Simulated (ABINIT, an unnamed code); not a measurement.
# BaLiF3 (Pm-3m): G0W0 with ABINIT, start to end, part 2 of 3

How does a plane-wave GW calculation on BaLiF3 (Pm-3m) run from the first input to the gap?

ABINIT 10.8.3.22 (patched build); LDA and many-body steps on it, plane waves. Known limits of the many-body steps: not at the basis limit; no spin-orbit coupling; coarse k mesh.

So far. Step 2 (Ground state): The gap is direct, at Γ.

### Step 3. Bands along the symmetry lines

Level of this step: DFT, LDA, plane waves, norm-conserving pseudopotentials (ABINIT).

Levels along a band path, at the cheap level, show where the edges lie and whether the meshes to come will hold them.

The input, run.abi:

```
acell 3*1.0 Angstrom
rprim 
  3.988581640000 0.000000000000 0.000000000000
  0.000000000000 3.988581640000 0.000000000000
  0.000000000000 0.000000000000 3.988581640000
ntypat 3
znucl 56 3 9
natom 5
typat 1 2 3 3 3
xred 
  0.000000000000 0.000000000000 0.000000000000
  0.500000000000 0.500000000000 0.500000000000
  0.000000000000 0.500000000000 0.500000000000
  0.500000000000 0.500000000000 0.000000000000
  0.500000000000 0.000000000000 0.500000000000
pp_dirpath "pseudos"
pseudos "Ba.upf, Li.upf, F.upf"
ecut 36
iscf -2
irdden 1
kptopt 0
nkpt 50
kpt 
  0.00000000 0.00000000 0.00000000
  0.00000000 0.06250000 0.00000000
  0.00000000 0.12500000 0.00000000
  0.00000000 0.18750000 0.00000000
  0.00000000 0.25000000 0.00000000
  0.00000000 0.31250000 0.00000000
  0.00000000 0.37500000 0.00000000
  0.00000000 0.43750000 0.00000000
  0.00000000 0.50000000 0.00000000
  0.06250000 0.50000000 0.00000000
  0.12500000 0.50000000 0.00000000
  0.18750000 0.50000000 0.00000000
  0.25000000 0.50000000 0.00000000
  0.31250000 0.50000000 0.00000000
  0.37500000 0.50000000 0.00000000
  0.43750000 0.50000000 0.00000000
  0.50000000 0.50000000 0.00000000
  0.43750000 0.43750000 0.00000000
  0.37500000 0.37500000 0.00000000
  0.31250000 0.31250000 0.00000000
  0.25000000 0.25000000 0.00000000
  0.18750000 0.18750000 0.00000000
  0.12500000 0.12500000 0.00000000
  0.06250000 0.06250000 0.00000000
  0.00000000 0.00000000 0.00000000
  0.06250000 0.06250000 0.06250000
  0.12500000 0.12500000 0.12500000
  0.18750000 0.18750000 0.18750000
  0.25000000 0.25000000 0.25000000
  0.31250000 0.31250000 0.31250000
  0.37500000 0.37500000 0.37500000
  0.43750000 0.43750000 0.43750000
  0.50000000 0.50000000 0.50000000
  0.43750000 0.50000000 0.43750000
  0.37500000 0.50000000 0.37500000
  0.31250000 0.50000000 0.31250000
  0.25000000 0.50000000 0.25000000
  0.18750000 0.50000000 0.18750000
  0.12500000 0.50000000 0.12500000
  0.06250000 0.50000000 0.06250000
  0.00000000 0.50000000 0.00000000
  0.50000000 0.50000000 0.50000000
  0.50000000 0.50000000 0.43750000
  0.50000000 0.50000000 0.37500000
  0.50000000 0.50000000 0.31250000
  0.50000000 0.50000000 0.25000000
  0.50000000 0.50000000 0.18750000
  0.50000000 0.50000000 0.12500000
  0.50000000 0.50000000 0.06250000
  0.50000000 0.50000000 0.00000000
istwfk *1
nband 24
nbdbuf 2
tolwfr 1e-08
nstep 40
prtwf 0
prtvol 0
indata_prefix "in"
outdata_prefix "out"
tmpdata_prefix "tmp"
```

On the command line:

```console
$ abinit run.abi > log
```

Numbers of over 12 decimals in the logs are rounded to 6 here.

The program printed:

```text
.Version 10.8.3.22 of ABINIT. v10.8.2 released Aug 2026.

 Symmetries : space group Pm -3 m (#221); Bravais cP (primitive cubic)
[... echo of the input left out ...]
== DATASET  1 ==================================================================
-   mpi_nproc: 1, omp_nthreads: -1 (-1 if OMP is not activated)

--- !DatasetInfo
iteration_state: {dtset: 1, }
dimensions: {natom: 5, nkpt: 50, mband: 24, nsppol: 1, nspinor: 1, nspden: 1, mpw: 4468, }
cutoff_energies: {ecut:  36.0, pawecutdg:  -1.0, }
electrons: {nelect:   3.40000000E+01, charge:   0.00000000E+00, occopt:   1.00000000E+00, tsmear:   1.00000000E-02, }

 Real(R)+Recip(G) space primitive vectors, cartesian coordinates (Bohr,Bohr^-1):
 R(1)=  7.5373269  0.0000000  0.0000000  G(1)=  0.1326730  0.0000000  0.0000000
 R(2)=  0.0000000  7.5373269  0.0000000  G(2)=  0.0000000  0.1326730  0.0000000
 R(3)=  0.0000000  0.0000000  7.5373269  G(3)=  0.0000000  0.0000000  0.1326730
 Unit cell volume ucvol=  4.2820532E+02 bohr^3
 Angles (23,13,12)=  9.00000000E+01  9.00000000E+01  9.00000000E+01 degrees

 getcut: wavevector=  0.0000  0.0000  0.0000  ngfft=  45  45  45
         ecut(hartree)=     36.000   => boxcut(ratio)=   2.16132

--- Pseudopotential description ------------------------------------------------
- Ba Generated using ONCVPSP code by D. R. Hamann
- 56.00000  10.00000  180309                  znucl, zion, pspdat
12 -1012 2 -1 1912                            pspcod,pspxc,lmax,lloc,mmax
     nproj     2     2     2
  pspatm : epsatm=   25.95172157
         --- l  ekb(1:nproj) -->
             0    6.668455    0.685657
             1    5.046948    0.410312
             2    2.551809    0.419281
 pspatm: atomic psp has been read  and splines computed

- Li Generated using ONCVPSP code by D. R. Hamann
-  3.00000   3.00000  180309                  znucl, zion, pspdat
12 -1012 1 -1 1944                            pspcod,pspxc,lmax,lloc,mmax
     nproj     2     2     0
  pspatm : epsatm=    2.61415252
         --- l  ekb(1:nproj) -->
[...]
pspatm: atomic psp has been read  and splines computed

- F Generated using ONCVPSP code by D. R. Hamann
-  9.00000   7.00000  201202                  znucl, zion, pspdat
12 -1012 2 -1 824                             pspcod,pspxc,lmax,lloc,mmax
     nproj     2     2     1
  pspatm : epsatm=    4.94580260
         --- l  ekb(1:nproj) -->
[...]
2   -2.364936
 pspatm: atomic psp has been read  and splines computed

--------------------------------------------------------------------------------

================================================================================
 prteigrs : about to open file out_EIG
 Non-SCF case, kpt    1 (  0.00000  0.00000  0.00000), residuals and eigenvalues=
  6.97E-09  4.18E-09  4.34E-09  2.26E-09  6.75E-09  2.13E-09  2.43E-09  4.51E-09
[...]
Non-SCF case, kpt   49 (  0.50000  0.50000  0.06250), residuals and eigenvalues=
[...]
Non-SCF case, kpt   50 (  0.50000  0.50000  0.00000), residuals and eigenvalues=
[...]
1.5188E-02  4.3135E-02  4.3135E-02  5.7873E-02  5.8835E-02  3.9003E-01
  4.0126E-01  4.6211E-01  4.6211E-01  5.2380E-01  5.4428E-01  5.4428E-01

--- !ResultsGS
iteration_state: {dtset: 1, }
comment   : Summary of ground state results
lattice_vectors:
- [  7.5373269,   0.0000000,   0.0000000, ]
- [  0.0000000,   7.5373269,   0.0000000, ]
- [  0.0000000,   0.0000000,   7.5373269, ]
lattice_lengths: [   7.53733,    7.53733,    7.53733, ]
lattice_angles: [ 90.000,  90.000,  90.000, ] # degrees, (23, 13, 12)
lattice_volume:   4.2820532E+02
convergence: {deltae:  0.000E+00, res2:  0.000E+00, residm:  9.915E-09, diffor:  0.000E+00, }
etotal    :  -1.09416748E+02
entropy   :   0.00000000E+00
fermie    :   6.57595701E-02
cartesian_stress_tensor: null
pressure_GPa: null
xred      :
- [  0.0000E+00,   0.0000E+00,   0.0000E+00, Ba]
- [  5.0000E-01,   5.0000E-01,   5.0000E-01, Li]
- [  0.0000E+00,   5.0000E-01,   5.0000E-01,  F]
- [  5.0000E-01,   5.0000E-01,   0.0000E+00,  F]
- [  5.0000E-01,   0.0000E+00,   5.0000E-01,  F]
cartesian_forces: null
force_length_stats: {min: null, max: null, mean: null, }

 Integrated electronic density in atomic spheres:
 ------------------------------------------------
 Atom  Sphere_radius  Integrated_density
[...]
================================================================================

 ----iterations are completed or convergence reached----

 Mean square residual over all n,k,spin=   48.385E-10; max=  99.150E-10
 reduced coordinates (array xred) for    5 atoms
[...]
0.500000000000      0.500000000000      0.000000000000
       0.500000000000      0.000000000000      0.500000000000

 cartesian coordinates (angstrom) at end:
    1      0.000000     0.000000     0.000000
    2      1.994291     1.994291     1.994291
    3      0.000000     1.994291     1.994291
    4      1.994291     1.994291     0.000000
    5      1.994291     0.000000     1.994291
 length scales=  1.889726125908  1.889726125908  1.889726125908 bohr
              =  1.000000000000  1.000000000000  1.000000000000 angstroms
 prteigrs : about to open file out_EIG
 Eigenvalues (hartree) for nkpt=  50  k points:
 kpt#   1, nband= 24, wtk=  1.00000, kpt=  0.0000  0.0000  0.0000 (reduced coord)
[...]
kpt#   2, nband= 24, wtk=  1.00000, kpt=  0.0000  0.0625  0.0000 (reduced coord)
[...]
kpt#   3, nband= 24, wtk=  1.00000, kpt=  0.0000  0.1250  0.0000 (reduced coord)
[...]
kpt#  49, nband= 24, wtk=  1.00000, kpt=  0.5000  0.5000  0.0625 (reduced coord)
[...]
kpt#  50, nband= 24, wtk=  1.00000, kpt=  0.5000  0.5000  0.0000 (reduced coord)
[...]
-0.02053   -0.00674    0.01381    0.01519    0.01519    0.04314    0.04314    0.05787
   0.05883    0.39003    0.40126    0.46211    0.46211    0.52380    0.54428    0.54428

== END DATASET(S) ==============================================================
================================================================================

 -outvars: echo values of variables after computation  --------
            nband          24
             nkpt          50
          spgroup         221
 [... the other variables as echoed above ...]

 Calculation completed.
```

This step gave:

* gap: 6.550 eV
* k of the valence top: 0, 0, 0
* k of the conduction bottom: 0, 0, 0
* least direct gap: 6.550 eV

The gap is 6.550 eV, as in the run before at this level.

Electronic bands along the path, in eV, zero at the top of the highest filled band:

| point | band 14 | band 15 | band 16 | band 17 | band 18 | band 19 | band 20 | band 21 |
| --- | --- | --- | --- | --- | --- | --- | --- | --- |
| Γ | -0.84 | 0.00 | 0.00 | 0.00 | 6.55 | 6.55 | 7.90 | 9.87 |
| halfway | -0.91 | -0.50 | -0.18 | -0.18 | 7.25 | 7.53 | 9.25 | 10.07 |
| X | -0.78 | -0.78 | -0.47 | -0.47 | 8.01 | 8.51 | 10.31 | 10.76 |
| halfway | -0.91 | -0.75 | -0.39 | -0.31 | 8.55 | 9.61 | 9.74 | 10.56 |
| M | -0.62 | -0.62 | -0.21 | -0.19 | 8.82 | 9.13 | 10.79 | 10.79 |
| halfway | -0.82 | -0.71 | -0.40 | -0.04 | 7.84 | 8.61 | 9.45 | 10.35 |
| Γ | -0.84 | 0.00 | 0.00 | 0.00 | 6.55 | 6.55 | 7.90 | 9.87 |
| halfway | -1.17 | -0.50 | -0.15 | -0.15 | 8.73 | 8.73 | 9.32 | 10.12 |
| R | -0.20 | -0.15 | -0.15 | -0.15 | 7.97 | 7.97 | 7.97 | 12.03 |
| halfway | -0.50 | -0.44 | -0.39 | -0.33 | 9.26 | 9.33 | 9.34 | 9.44 |
| X | -0.78 | -0.78 | -0.47 | -0.47 | 8.01 | 8.51 | 10.31 | 10.76 |
| jump to R | -0.20 | -0.15 | -0.15 | -0.15 | 7.97 | 7.97 | 7.97 | 12.03 |
| halfway | -0.45 | -0.45 | -0.21 | -0.17 | 8.40 | 9.05 | 9.05 | 10.13 |
| M | -0.62 | -0.62 | -0.21 | -0.19 | 8.82 | 9.13 | 10.79 | 10.79 |

### Step 4. Empty states on the mesh, 2×2×2 mesh, 132 bands

The sums over transitions need many empty states on a uniform mesh; this step solves for them.

The input, run.abi:

```
acell 3*1.0 Angstrom
rprim 
  3.988581640000 0.000000000000 0.000000000000
  0.000000000000 3.988581640000 0.000000000000
  0.000000000000 0.000000000000 3.988581640000
ntypat 3
znucl 56 3 9
natom 5
typat 1 2 3 3 3
xred 
  0.000000000000 0.000000000000 0.000000000000
  0.500000000000 0.500000000000 0.500000000000
  0.000000000000 0.500000000000 0.500000000000
  0.500000000000 0.500000000000 0.000000000000
  0.500000000000 0.000000000000 0.500000000000
pp_dirpath "pseudos"
pseudos "Ba.upf, Li.upf, F.upf"
ecut 36
ngkpt 2 2 2
nshiftk 1
shiftk 0 0 0
kptopt 1
chksymbreak 0
iscf -2
irdden 1
istwfk *1
nband 132
nbdbuf 12
tolwfr 1e-09
nstep 60
prtvol 0
indata_prefix "in"
outdata_prefix "out"
tmpdata_prefix "tmp"
```

On the command line:

```console
$ abinit run.abi > log
```

The program printed:

```text
.Version 10.8.3.22 of ABINIT. v10.8.2 released Aug 2026.

 Symmetries : space group Pm -3 m (#221); Bravais cP (primitive cubic)
[... echo of the input left out ...]
== DATASET  1 ==================================================================
-   mpi_nproc: 1, omp_nthreads: -1 (-1 if OMP is not activated)

--- !DatasetInfo
iteration_state: {dtset: 1, }
dimensions: {natom: 5, nkpt: 4, mband: 132, nsppol: 1, nspinor: 1, nspden: 1, mpw: 4468, }
cutoff_energies: {ecut:  36.0, pawecutdg:  -1.0, }
electrons: {nelect:   3.40000000E+01, charge:   0.00000000E+00, occopt:   1.00000000E+00, tsmear:   1.00000000E-02, }

 Real(R)+Recip(G) space primitive vectors, cartesian coordinates (Bohr,Bohr^-1):
 R(1)=  7.5373269  0.0000000  0.0000000  G(1)=  0.1326730  0.0000000  0.0000000
 R(2)=  0.0000000  7.5373269  0.0000000  G(2)=  0.0000000  0.1326730  0.0000000
 R(3)=  0.0000000  0.0000000  7.5373269  G(3)=  0.0000000  0.0000000  0.1326730
 Unit cell volume ucvol=  4.2820532E+02 bohr^3
 Angles (23,13,12)=  9.00000000E+01  9.00000000E+01  9.00000000E+01 degrees

 getcut: wavevector=  0.0000  0.0000  0.0000  ngfft=  45  45  45
         ecut(hartree)=     36.000   => boxcut(ratio)=   2.16132

--- Pseudopotential description ------------------------------------------------
- Ba Generated using ONCVPSP code by D. R. Hamann
- 56.00000  10.00000  180309                  znucl, zion, pspdat
12 -1012 2 -1 1912                            pspcod,pspxc,lmax,lloc,mmax
     nproj     2     2     2
  pspatm : epsatm=   25.95172157
         --- l  ekb(1:nproj) -->
             0    6.668455    0.685657
             1    5.046948    0.410312
             2    2.551809    0.419281
 pspatm: atomic psp has been read  and splines computed

- Li Generated using ONCVPSP code by D. R. Hamann
-  3.00000   3.00000  180309                  znucl, zion, pspdat
12 -1012 1 -1 1944                            pspcod,pspxc,lmax,lloc,mmax
     nproj     2     2     0
  pspatm : epsatm=    2.61415252
         --- l  ekb(1:nproj) -->
[...]
pspatm: atomic psp has been read  and splines computed

- F Generated using ONCVPSP code by D. R. Hamann
-  9.00000   7.00000  201202                  znucl, zion, pspdat
12 -1012 2 -1 824                             pspcod,pspxc,lmax,lloc,mmax
     nproj     2     2     1
  pspatm : epsatm=    4.94580260
         --- l  ekb(1:nproj) -->
[...]
2   -2.364936
 pspatm: atomic psp has been read  and splines computed

--------------------------------------------------------------------------------

================================================================================
 prteigrs : about to open file out_EIG
 Non-SCF case, kpt    1 (  0.00000  0.00000  0.00000), residuals and eigenvalues=
  2.12E-10  9.93E-11  8.65E-10  4.59E-11  5.37E-10  2.40E-10  3.77E-10  9.04E-10
  6.78E-11  3.75E-10  8.74E-10  8.10E-11  3.14E-10  4.42E-10  1.83E-10  4.44E-10
  8.60E-10  1.34E-10  4.69E-10  4.84E-10  1.17E-10  2.35E-10  5.33E-10  5.64E-11
[...]
1.26E-09  1.37E-05  9.95E-06  1.28E-09
 -1.3880E+00 -7.9605E-01 -6.3903E-01 -6.2414E-01 -6.2414E-01 -2.4284E-01
 -2.4284E-01 -2.4284E-01 -4.2122E-03 -4.2122E-03 -4.2122E-03  3.4891E-02
  3.4891E-02  3.4891E-02  6.5760E-02  6.5760E-02  6.5760E-02  3.0648E-01
[...]
2.8728E+00  2.9262E+00  2.9262E+00  2.9262E+00  2.9702E+00  2.9702E+00
  3.0094E+00  3.0099E+00  3.0209E+00  3.0213E+00  3.0239E+00  3.0242E+00
 prteigrs : prtvol=0 or 1, do not print more k-points.

--- !ResultsGS
iteration_state: {dtset: 1, }
comment   : Summary of ground state results
lattice_vectors:
- [  7.5373269,   0.0000000,   0.0000000, ]
- [  0.0000000,   7.5373269,   0.0000000, ]
- [  0.0000000,   0.0000000,   7.5373269, ]
lattice_lengths: [   7.53733,    7.53733,    7.53733, ]
lattice_angles: [ 90.000,  90.000,  90.000, ] # degrees, (23, 13, 12)
lattice_volume:   4.2820532E+02
convergence: {deltae:  0.000E+00, res2:  0.000E+00, residm:  9.868E-10, diffor:  0.000E+00, }
etotal    :  -1.09416748E+02
entropy   :   0.00000000E+00
fermie    :   6.57595701E-02
cartesian_stress_tensor: null
pressure_GPa: null
xred      :
- [  0.0000E+00,   0.0000E+00,   0.0000E+00, Ba]
- [  5.0000E-01,   5.0000E-01,   5.0000E-01, Li]
- [  0.0000E+00,   5.0000E-01,   5.0000E-01,  F]
- [  5.0000E-01,   5.0000E-01,   0.0000E+00,  F]
- [  5.0000E-01,   0.0000E+00,   5.0000E-01,  F]
cartesian_forces: null
force_length_stats: {min: null, max: null, mean: null, }

 Integrated electronic density in atomic spheres:
 ------------------------------------------------
 Atom  Sphere_radius  Integrated_density
[...]
================================================================================

 ----iterations are completed or convergence reached----

 Mean square residual over all n,k,spin=   42.827E-11; max=  98.679E-11
 reduced coordinates (array xred) for    5 atoms
[...]
0.500000000000      0.500000000000      0.000000000000
       0.500000000000      0.000000000000      0.500000000000

 cartesian coordinates (angstrom) at end:
    1      0.000000     0.000000     0.000000
    2      1.994291     1.994291     1.994291
    3      0.000000     1.994291     1.994291
    4      1.994291     1.994291     0.000000
    5      1.994291     0.000000     1.994291
 length scales=  1.889726125908  1.889726125908  1.889726125908 bohr
              =  1.000000000000  1.000000000000  1.000000000000 angstroms
 prteigrs : about to open file out_EIG
 Eigenvalues (hartree) for nkpt=   4  k points:
 kpt#   1, nband=132, wtk=  0.12500, kpt=  0.0000  0.0000  0.0000 (reduced coord)
[...]
2.80695    2.80695    2.80695    2.81625    2.81625    2.81625    2.87280    2.87280
   2.87280    2.92616    2.92616    2.92616    2.97024    2.97025    3.00937    3.00987
   3.02091    3.02134    3.02390    3.02416
 prteigrs : prtvol=0 or 1, do not print more k-points.

== END DATASET(S) ==============================================================
================================================================================

 -outvars: echo values of variables after computation  --------
            nband         132
             nkpt           4
          spgroup         221
 [... the other variables as echoed above ...]

 Calculation completed.
```

This step gave:

| Item | Value |
| --- | --- |
| gap | 6.550 eV |
| k of the valence top | 0, 0, 0 |
| k of the conduction bottom | 0, 0, 0 |
| least direct gap | 6.550 eV |
| k points computed | 4 |
| lowest point of the top converged band, above the valence top | 73.5954 eV |

On this mesh the gap is 6.550 eV.

### Step 5. Screening, 2×2×2 mesh, 120 bands, screening to 176.9 eV

The RPA dielectric matrix is built and inverted for each q.

This step: RPA screening on LDA, plane waves, norm-conserving pseudopotentials.

run.abi: that of step 4 with these lines changed.

```diff
@@ -23,10 +23,11 @@
 chksymbreak 0
-iscf -2
-irdden 1
 istwfk *1
-nband 132
-nbdbuf 12
-tolwfr 1e-09
-nstep 60
-prtvol 0
+occopt 1
+irdwfk 1
+optdriver 3
+nband 120
+ecuteps 6.5
+inclvkb 2
+awtr 1
+symchi 1
 indata_prefix "in"
```

On the command line:

```console
$ abinit run.abi > log
```

The program printed:

```text
.Version 10.8.3.22 of ABINIT. v10.8.2 released Aug 2026.

 Symmetries : space group Pm -3 m (#221); Bravais cP (primitive cubic)
[... echo of the input left out ...]
== DATASET  1 ==================================================================
-   mpi_nproc: 1, omp_nthreads: -1 (-1 if OMP is not activated)

--- !DatasetInfo
iteration_state: {dtset: 1, }
dimensions: {natom: 5, nkpt: 4, mband: 120, nsppol: 1, nspinor: 1, nspden: 1, mpw: 4468, }
cutoff_energies: {ecut:  36.0, pawecutdg:  -1.0, }
electrons: {nelect:   3.40000000E+01, charge:   0.00000000E+00, occopt:   1.00000000E+00, tsmear:   1.00000000E-02, }

 SCREENING: Calculation of the susceptibility and dielectric matrices

 Based on a program developped by R.W. Godby, V. Olevano, G. Onida, and L. Reining.
 Incorporated in ABINIT by V. Olevano, G.-M. Rignanese, and M. Torrent.
.Using double precision arithmetic ; gwpc =  8

[... cell and pseudopotentials left out ...]
--------------------------------------------------------------------------------

 ==== K-mesh for the wavefunctions ====
 Number of points in the irreducible wedge :     4
[... list of points left out ...]
 Together with 48 symmetry operations and time-reversal symmetry
 yields     8 points in the full Brillouin Zone.

 ==== Q-mesh for the screening function ====
 Number of points in the irreducible wedge :     4
[... list of points left out ...]
 Together with 48 symmetry operations and time-reversal symmetry
 yields     8 points in the full Brillouin Zone.

 setmesh: FFT mesh size selected  =    30x   30x   30
          total number of points  =        27000

 vcoul_init : cutoff-mode = AUXILIARY_FUNCTION
 q-points for optical limit:   1
     1)      0.000010    0.000020    0.000030

- screening: taking advantage of time-reversal symmetry
- Maximum band index for partially occupied states nbvw = 17
- Remaining bands to be divided among processors   nbcw = 103
- Number of bands treated by each node ~103

 Number of electrons calculated from density =   34.0000; Expected =   34.0000
 average of density, n =  0.079401
 r_s =    1.4433
 omega_plasma =   27.1812 [eV]

 calculating chi0 at frequencies [eV] :
  1    0.000000E+00    0.000000E+00
  2    0.000000E+00    2.718123E+01

--------------------------------------------------------------------------------
  q-point number  1        q = ( 0.000000, 0.000000, 0.000000) [r.l.u.]
--------------------------------------------------------------------------------
[... chi0 elements left out ...]
 For q-point:  0.000010 0.000020 0.000030
  dielectric constant =   2.6926
  dielectric constant without local fields =   2.9267

  Average fulfillment of the sum rule on Im[epsilon] for q-point    1 :     62.79  [%]
[... wings left out ...]
  q-point number  2        q = ( 0.500000, 0.000000, 0.000000) [r.l.u.]
--------------------------------------------------------------------------------
[... chi0 elements left out ...]
  Average fulfillment of the sum rule on Im[epsilon] for q-point    2 :     69.77  [%]

 [... 2 further q-points ...]
```

This step gave:

| Item | Value |
| --- | --- |
| ε∞ with local fields, on this mesh, along the program's q direction | 2.693 |
| the same without local fields | 2.927 |
| plasma frequency | 27.18 eV |
| plane waves in the screening matrix | 341 |

Local fields lower ε∞ by 8 %. On a Γ-centred mesh this coarse the value itself is usually too large, while a short band sum pulls it down.

[end of part 2 of 3]

[Paths, hosts, dates, memory and timing lines, banners, echoed tables and standing remarks are left out of the program output.]

[Logs are printed without paths, hosts, clocks, repeated set-up lines and the standing remarks that a program may print on its own settings, such as how far it seeks lower states.]

[Runs of the session that timed out or met a known fault of the program may be left out.]

[Hosts, paths, dates, database ids (printed as entryN), source tags and the programs' standing remarks are cut or masked in the printed files.]

[G0W0 gaps are taken among the corrected bands and points alone; a level outside them can change the order at an edge.]

[Where the unnamed code stands beside ABINIT at settings called matched, ABINIT's density can come from a denser mesh and the files from another edition; pairs whose starting gaps differed by over 0.03 eV were left out, so agreement reads better than it is.]
